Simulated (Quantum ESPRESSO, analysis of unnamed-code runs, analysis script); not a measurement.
## Where V_O puts its levels in SnO2 (P4_2/mnm) (Quantum ESPRESSO)

At which Fermi levels does V_O in SnO2 (P4_2/mnm) change its charge? Model: a cell of 72 host atoms with 1 O taken out.

Method: Quantum ESPRESSO plane-wave DFT, PBEsol, GBRV 1.5 PBEsol potentials, in Quantum ESPRESSO 7.5.

## Step 1: Set-up

The cell holds 71 atoms: 24 Sn and 47 O. Cell: a = 9.579 Å, b = 9.579 Å, c = 9.675 Å, α = 90.0°, β = 90.0°, γ = 90.0°. It derives from SnO2 (space group P4_2/mnm). Nearest the centre at fractional (0.403, 0.597, 0.500): Sn25 at 2.08 Å, Sn61 at 2.08 Å, Sn67 at 2.08 Å, O44 at 2.62 Å, O64 at 2.94 Å, O29 at 2.94 Å, O28 at 2.94 Å, O12 at 2.94 Å.

Coordinates:

```xyz
71
Lattice="9.5785 0.0000 0.0000 0.0000 9.5785 0.0000 0.0000 0.0000 9.6754" Properties=species:S:1:pos:R:3 pbc="T T T"
Sn    2.3946    2.3946    1.6126
Sn    0.0000    0.0000    0.0000
O     0.9266    3.8627    1.6126
O     3.8627    0.9266    1.6126
O     1.4681    1.4681    0.0000
O     3.3212    3.3212    0.0000
Sn    2.3946    2.3946    4.8377
Sn    0.0000    0.0000    3.2251
O     0.9266    3.8627    4.8377
O     3.8627    0.9266    4.8377
O     1.4681    1.4681    3.2251
O     3.3212    3.3212    3.2251
Sn    2.3946    2.3946    8.0628
Sn    0.0000    0.0000    6.4502
O     0.9266    3.8627    8.0628
O     3.8627    0.9266    8.0628
O     1.4681    1.4681    6.4502
O     3.3212    3.3212    6.4502
Sn    2.3946    7.1839    1.6126
Sn    0.0000    4.7893    0.0000
O     0.9266    8.6519    1.6126
O     3.8627    5.7158    1.6126
O     1.4681    6.2573    0.0000
O     3.3212    8.1105    0.0000
Sn    2.3946    7.1839    4.8377
Sn    0.0000    4.7893    3.2251
O     0.9266    8.6519    4.8377
O     1.4681    6.2573    3.2251
O     3.3212    8.1105    3.2251
Sn    2.3946    7.1839    8.0628
Sn    0.0000    4.7893    6.4502
O     0.9266    8.6519    8.0628
O     3.8627    5.7158    8.0628
O     1.4681    6.2573    6.4502
O     3.3212    8.1105    6.4502
Sn    7.1839    2.3946    1.6126
Sn    4.7893    0.0000    0.0000
O     5.7158    3.8627    1.6126
O     8.6519    0.9266    1.6126
O     6.2573    1.4681    0.0000
O     8.1105    3.3212    0.0000
Sn    7.1839    2.3946    4.8377
Sn    4.7893    0.0000    3.2251
O     5.7158    3.8627    4.8377
O     8.6519    0.9266    4.8377
O     6.2573    1.4681    3.2251
O     8.1105    3.3212    3.2251
Sn    7.1839    2.3946    8.0628
Sn    4.7893    0.0000    6.4502
O     5.7158    3.8627    8.0628
O     8.6519    0.9266    8.0628
O     6.2573    1.4681    6.4502
O     8.1105    3.3212    6.4502
Sn    7.1839    7.1839    1.6126
Sn    4.7893    4.7893    0.0000
O     5.7158    8.6519    1.6126
O     8.6519    5.7158    1.6126
O     6.2573    6.2573    0.0000
O     8.1105    8.1105    0.0000
Sn    7.1839    7.1839    4.8377
Sn    4.7893    4.7893    3.2251
O     5.7158    8.6519    4.8377
O     8.6519    5.7158    4.8377
O     6.2573    6.2573    3.2251
O     8.1105    8.1105    3.2251
Sn    7.1839    7.1839    8.0628
Sn    4.7893    4.7893    6.4502
O     5.7158    8.6519    8.0628
O     8.6519    5.7158    8.0628
O     6.2573    6.2573    6.4502
O     8.1105    8.1105    6.4502
```

Screening for the image-charge correction: ε∞ = (4.58, 4.58, 4.84) along x, y and z, ε0 = (13.34, 13.34, 10.15) along x, y and z, from a response run on this crystal (DFPT, PBEsol, ph.x of Quantum ESPRESSO) at that run's own cell.

The relaxed host is scaled by +0.4 % along all axes; the dielectric constants are those of the unstrained host.

The cell's shortest repeat is 9.6 Å.

## Step 2: Quantum ESPRESSO: the charge states

Each charge needs its own total energy at its own relaxed structure. These runs start from structures relaxed at a lower cutoff in the same cell. A uniform background keeps charged cells neutral.

Method: Quantum ESPRESSO plane-wave DFT, PBEsol, GBRV 1.5 PBEsol potentials. One state in full; the table below says how the others differ.

The input, pw.in:

```
&CONTROL
  calculation = 'relax'
  prefix = 'pwscf'
  outdir = './tmp'
  pseudo_dir = './pseudo'
  tprnfor = .true.
  disk_io = 'low'
  nstep = 70
  forc_conv_thr = 0.00097
  etot_conv_thr = 0.0001
/
&SYSTEM
  ibrav = 0
  nat = 71
  ntyp = 2
  ecutwfc = 40
  ecutrho = 324
  nbnd = 312
  occupations = 'fixed'
  tot_charge = 2
  nosym = .true.
/
&ELECTRONS
  conv_thr = 7d-08
  electron_maxstep = 100
  mixing_beta = 0.5
/
&IONS
  ion_dynamics = 'bfgs'
/
ATOMIC_SPECIES
Sn   118.7100 sn_pbesol_v1.4.uspp.F.UPF
O     15.9990 o_pbesol_v1.2.uspp.F.UPF
CELL_PARAMETERS angstrom
   9.5785177198    0.0000000000    0.0000000000
   0.0000000000    9.5785177198    0.0000000000
   0.0000000000    0.0000000000    9.6753710757
ATOMIC_POSITIONS crystal
Sn     0.2486551908    0.2505111085    0.1662341830
Sn     0.0049260649   -0.0050251089    0.0000239002
[... 9 atom lines left out ...]
O      0.3470659150    0.3535745402    0.3359058834
[... 5 atom lines left out ...]
O      0.3470848603    0.3537357790    0.6640977210
[... 6 atom lines left out ...]
Sn     0.2318717301    0.7682937852    0.4999943915
[... 2 atom lines left out ...]
O      0.1602356453    0.6492458900    0.3391201869
O      0.3509264024    0.8397166407    0.3390785182
[... 4 atom lines left out ...]
O      0.1602042933    0.6493019845    0.6609193703
O      0.3511111750    0.8396587877    0.6608492289
[... 8 atom lines left out ...]
O      0.5877216855    0.4124249047    0.5000469079
[... 16 atom lines left out ...]
Sn     0.5130437977    0.4868552609    0.3187696375
[... 2 atom lines left out ...]
O      0.6459919570    0.6531303764    0.3360312969
[... 2 atom lines left out ...]
Sn     0.5131437323    0.4869745807    0.6813376140
[... 2 atom lines left out ...]
O      0.6461438239    0.6531887308    0.6641157184
O      0.8452126710    0.8466657246    0.6669662196
K_POINTS crystal
1
0.25 0.25 0.25 1.0
```

The input, pp_potential.in:

```
&INPUTPP
  prefix = 'pwscf'
  outdir = './tmp'
  filplot = 'potential.dat'
  plot_num = 11
/
&PLOT
  nfile = 1
  filepp(1) = 'potential.dat'
  iflag = 3
  output_format = 6
  fileout = 'potential.cube'
/
```

The run is started by

```bash
$ OMP_NUM_THREADS=1 mpirun -n 4 pw.x -in pw.in > pw.out
$ OMP_NUM_THREADS=1 mpirun -n 4 pp.x -in pp_potential.in > pp_potential.out
```

Log:

```text
[shortened: banners, details of potentials and solvers, and blank lines are left out]
     one sub-group per band group will be used
     scalapack distributed-memory algorithm (size of sub-group:  2*  2 procs)
     bravais-lattice index     =            0
     lattice parameter (alat)  =      18.1008  a.u.
     unit-cell volume          =    5990.4693 (a.u.)^3
     number of atoms/cell      =           71
     number of atomic types    =            2
     number of electrons       =       616.00
     number of Kohn-Sham states=          312
     kinetic-energy cutoff     =      40.0000  Ry
     charge density cutoff     =     324.0000  Ry
     scf convergence threshold =      7.0E-08
     mixing beta               =       0.5000
     number of iterations used =            8  plain     mixing
     energy convergence thresh.=      1.0E-04
     force convergence thresh. =      9.7E-04
     Exchange-correlation= SLA  PW   PSX  PSC
                           (   1   4  10   8   0   0   0)
     nstep                     =           70
     crystal axes: (cart. coord. in units of alat)
               a(1) = (   1.000000   0.000000   0.000000 )
               a(2) = (   0.000000   1.000000   0.000000 )
               a(3) = (   0.000000   0.000000   1.010112 )
     PseudoPot. # 1 for Sn read from file:
     sn_pbesol_v1.4.uspp.F.UPF
     Pseudo is Ultrasoft + core correction, Zval = 14.0
[...]
PseudoPot. # 2 for O  read from file:
     o_pbesol_v1.2.uspp.F.UPF
     Pseudo is Ultrasoft + core correction, Zval =  6.0
[...]
atomic species   valence    mass     pseudopotential
     Sn               14.00   118.71000     Sn( 1.00)
[...]
k = 0.2500 0.2500 0.2475 ( 25580 PWs)   bands (ev):
   -12.4172 -12.3109 -12.2802 -12.2615 -12.1201 -12.1151 -11.9760 -11.9472
[...]
highest occupied, lowest unoccupied level (ev):     8.6708   10.4151
!    total energy              =   -5331.95239715 Ry
     estimated scf accuracy    <       0.00000006 Ry
[...]
convergence has been achieved in  13 iterations
     Forces acting on atoms (cartesian axes, Ry/au):
     atom    1 type  1   force =    -0.00002355   -0.00003520   -0.00041722
[...]
Total force =     0.009130     Total SCF correction =     0.000242
[...]
number of scf cycles    =   1
     number of bfgs steps    =   0
     energy             new  =   -5331.9523971485 Ry
     new trust radius        =       0.0028772960 bohr
[...]
ATOMIC_POSITIONS (crystal)
Sn               0.2486538899        0.2505091636        0.1662113640
[...]
Self-consistent Calculation
[...]
k = 0.2500 0.2500 0.2475 ( 25580 PWs)   bands (ev):
   -12.4131 -12.3099 -12.2803 -12.2567 -12.1193 -12.1081 -11.9783 -11.9484
[...]
highest occupied, lowest unoccupied level (ev):     8.6692   10.4259
!    total energy              =   -5331.95255149 Ry
[...]
convergence has been achieved in   8 iterations
     Forces acting on atoms (cartesian axes, Ry/au):
     atom    1 type  1   force =     0.00016293    0.00034779    0.00016779
[...]
Total force =     0.004048     Total SCF correction =     0.000065
[...]
bfgs converged in   4 scf cycles and   3 bfgs steps
[...]
End of BFGS Geometry Optimization
     Final energy             =   -5331.9525514857 Ry
[...]
ATOMIC_POSITIONS (crystal)
Sn               0.2486959771        0.2505702743        0.1662062096
[...]
JOB DONE.
```

The job ended after 13 min (4 MPI ranks of Arm Neoverse V1, shared host; peak memory 3.1 GiB).

The runs, on 4 MPI ranks of Arm Neoverse V1, shared host:

| charge | moment held (μB) | k-points | occupations | outcome | force calls | largest force component (eV/Å) | time |
| --- | --- | --- | --- | --- | --- | --- | --- |
| +2 | no spin | one point at (¼, ¼, ¼) | fixed | converged | 4 | 0.021 | 13 min |
| 0 | no spin | one point at (¼, ¼, ¼) | fixed | converged | 3 | 0.019 | 9.8 min |
| +1 | 1 | one point at (¼, ¼, ¼) | fixed | converged | 3 | 0.017 | 19 min |

## Step 3: Corrections and levels

A charged cell interacts with its periodic copies and the background. The energy of a point charge, screened by the host's static dielectric constant, removes the leading part. The potential at far atoms (Gaussian weight of 0.7 Å), less the host's and less the model's, gives a shift, which enters times the charge.

The host is the defect-free supercell at the same k-points; band edges come from the unit cell, dense mesh. Chemical potentials: O (O2 molecule) and Sn (alpha-Sn (diamond)), in the same program.

Quantum ESPRESSO, by state, in eV:

| charge | moment (μB) | energy over the host, electrons at the valence top | point-charge term | shift at far sites | its spread | correction |
| --- | --- | --- | --- | --- | --- | --- |
| +2 | 0 | 437.870 | 0.693 | -0.149 | 0.117 | 0.395 |
| 0 | 0 | 440.443 | 0.000 | -0.073 | 0.034 | 0.000 |
| +1 | 1 | 439.226 | 0.173 | -0.109 | 0.074 | 0.064 |

Potentials at atomic sites for charge +2, some of the atoms:

| atom | distance from the model charge, at the starting site (Å) | potential less the host's (eV) | point-charge model (eV) |
| --- | --- | --- | --- |
| Sn61 | 2.301 | -0.549 | -0.321 |
| O29 | 2.842 | -0.114 | -0.183 |
| O18 | 2.869 | -0.035 | -0.174 |
| O62 | 3.500 | -0.025 | -0.088 |
| O38 | 4.272 | -0.768 | 0.082 |
| Sn49 | 4.293 | 0.039 | 0.018 |
| O68 | 4.728 | 0.041 | 0.109 |
| Sn66 | 4.860 | 0.049 | 0.114 |
| O52 | 5.072 | -0.063 | 0.077 |
| O11 | 5.123 | -0.035 | 0.079 |
| O23 | 5.415 | 0.039 | 0.131 |
| O16 | 5.763 | 0.103 | 0.124 |
| Sn14 | 5.768 | -0.111 | 0.116 |
| O5 | 6.874 | 0.041 | 0.182 |
| O39 | 7.497 | -0.351 | 0.180 |

Levels between the charges obtained, the lowest state of each, in eV from the valence top:

| level | corrected | uncorrected |
| --- | --- | --- |
| (+2/+1) | 1.025 | 1.356 |
| (+1/0) | 1.153 | 1.217 |

Limit set by the element alone; other compounds of these elements are not counted. Chemical potentials from the elements' reference states: O 0.00 eV, Sn -5.26 eV. Formation energy by charge state (O-rich; gap 0.79 eV):

| charge | at valence top (eV) | at conduction bottom (eV) | correction included (eV) |
| --- | --- | --- | --- |
| +2 | 1.82 | 3.40 | 0.40 |
| +1 | 2.84 | 3.63 | 0.06 |
| 0 | 3.99 | 3.99 | 0.00 |

```
Fermi level (eV)  lowest formation energy (eV)
            0.00                          1.82
            0.07                          1.96
            0.14                          2.10
            0.22                          2.25
            0.29                          2.39
            0.36                          2.54
            0.43                          2.68
            0.50                          2.83
            0.58                          2.97
            0.65                          3.11
            0.72                          3.26
            0.79                          3.40
```

Limit set by the element alone; other compounds of these elements are not counted. Chemical potentials from the elements' reference states: Sn 0.00 eV, O -2.63 eV. Formation energies (Sn-rich), with the Fermi level at the valence top and at the conduction bottom (gap 0.79 eV):

| charge | at valence top (eV) | at conduction bottom (eV) | correction included (eV) |
| --- | --- | --- | --- |
| +2 | -0.81 | 0.77 | 0.40 |
| +1 | 0.21 | 1.00 | 0.06 |
| 0 | 1.36 | 1.36 | 0.00 |

(Fermi level (eV), lowest formation energy (eV)): (0.00, -0.81), (0.07, -0.67), (0.14, -0.53), (0.22, -0.38), (0.29, -0.24), (0.36, -0.09), (0.43, 0.05), (0.50, 0.19), (0.58, 0.34), (0.65, 0.48), (0.72, 0.63), (0.79, 0.77)

## Step 4: Results

* gap of the host: 0.79 eV
* formation energy at charge plus 2, Fermi level at the valence top, the exchanged atoms from their elements: 1.82 eV

What this shows: With Quantum ESPRESSO, V_O has no stable level inside the gap between charges 0 and +2 (the lowest state changes at (+2/+1) 1.02 and (+1/0) 1.15 eV), in a gap of 0.79 eV. The largest correction, 0.395 eV at charge +2, is 0.693 eV from the point charge and -0.298 eV from the shift. Of the steps between neighbouring charges, (+2/+1) (1.02 eV) and (+1/0) (1.15 eV) lie outside the gap. Where such a step puts a carrier into a host band, it costs more at these k-points than at the band edge (no band-filling term is applied), and its value means little; where the carrier stays bound, the too small gap or a large relaxation puts the step outside. The cell is strained by 0.35 % along each axis, and the dielectric constants are those of the unstrained crystal. At charge 0 and +1 the highest filled level, taken at these k-points, reaches the height of the host's conduction bottom or passes it, so a bound state there is at best a resonance with the band. The potential shift scatters over the far sites; times the charge that is up to 0.23 eV, a measure of how far the corrections hold. Under Sn-rich conditions the lowest formation energy of the charges run is negative for Fermi levels from 0.00 to 0.41 eV. The elemental reference is the O2 molecule, taken at 0 K, with no correction of the binding and no zero-point energy. Limits: one k-point off the zone centre stands for the whole zone; PBEsol makes the gap too small and tends to spread out bound carriers; spin–orbit coupling, which can matter with heavy atoms, is left out.

[Logs are printed without paths, hosts, clocks, repeated set-up lines and the standing remarks that a program may print on its own settings, such as how far it seeks lower states.]

[Hosts, paths, dates, database ids (printed as entryN), source tags and the programs' standing remarks are cut or masked in the printed files.]

[Where a table of states has a column of steps, it counts the stored structures, which are thinned; the runs took as many ionic steps or more.]

[For some hosts the program warned that the k-mesh of the response run may be too coarse for force constants and the static dielectric constant; such warnings are not shown here.]
